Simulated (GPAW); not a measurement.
Two runs on Ga2O3 (R-3c).

```xyz
10
Lattice="2.4987 1.4426 4.4835 -2.4987 1.4426 4.4835 0.0000 -2.8852 4.4835" Properties=species:S:1:pos:R:3 pbc="T T T"
Ga    0.0000    0.0000   11.5082
Ga    0.0000    0.0000    8.6678
Ga    0.0000    0.0000    1.9425
Ga    0.0000    0.0000    4.7829
O     0.7575    1.5732    5.6044
O     0.9837   -1.4426    5.6044
O    -1.7412   -0.1306    5.6044
O    -0.7575   -1.5732    7.8462
O     1.7412    0.1306    7.8462
O    -0.9837    1.4426    7.8462
```

The cell and positions are those that the Materials Project relaxed with its own functionals (PBE, PBE+U or r2SCAN), kept fixed. This is not the form that Ga2O3 usually takes at ambient conditions.

The first (GPAW, G0W0 on PBE, PAW, 4×4×4 mesh, 157 bands, screening to 80 eV, Godby-Needs plasmon pole) moved the gap on the mesh from 2.85 eV to 4.70 eV.

**Question.** What gap does the second give (GPAW, G0W0 on PBE, PAW, 4×4×4 mesh, 157 bands, screening to 80 eV, full frequency, Hilbert transform)?

4.70 eV, that is −0.002 eV from the first. These two treatments agree here; that need not hold for other pole counts or grids.

These stock PAW sets were not made for GW; the filled d or f shell of Ga lies in the frozen core, which bears on start and correction.

In the G0W0 run levels were corrected at 2 k points alone, so a gap called «on the mesh» is the least over those, and an edge elsewhere would be missed.

Measured cost of this study's runs, whether or not they are used above (GPAW, PBE, Ga2O3, 10 atoms, k-mesh 4×4×4, cutoff 600 eV), all on 4 MPI ranks of AMD EPYC 7571, shared host:

| run | bands | screening cutoff | frequencies | wall time |
| --- | --- | --- | --- | --- |
| states at fixed density | 167 | – | – | 3.2 min |
| G0W0 | 157 | 80 eV | plasmon pole | 12 min |
| G0W0 | 157 | 80 eV | full frequency | 12 min |

Each time is that of one step. Some steps read the files of earlier runs, which need not all be listed here.

[Paths, hosts, dates, memory and timing lines, banners, echoed tables and standing remarks are left out of the program output.]

[Logs are printed without paths, hosts, clocks, repeated set-up lines and the standing remarks that a program may print on its own settings, such as how far it seeks lower states.]

[Runs of the session that timed out or met a known fault of the program may be left out.]

[Hosts, paths, dates, database ids (printed as entryN), source tags and the programs' standing remarks are cut or masked in the printed files.]
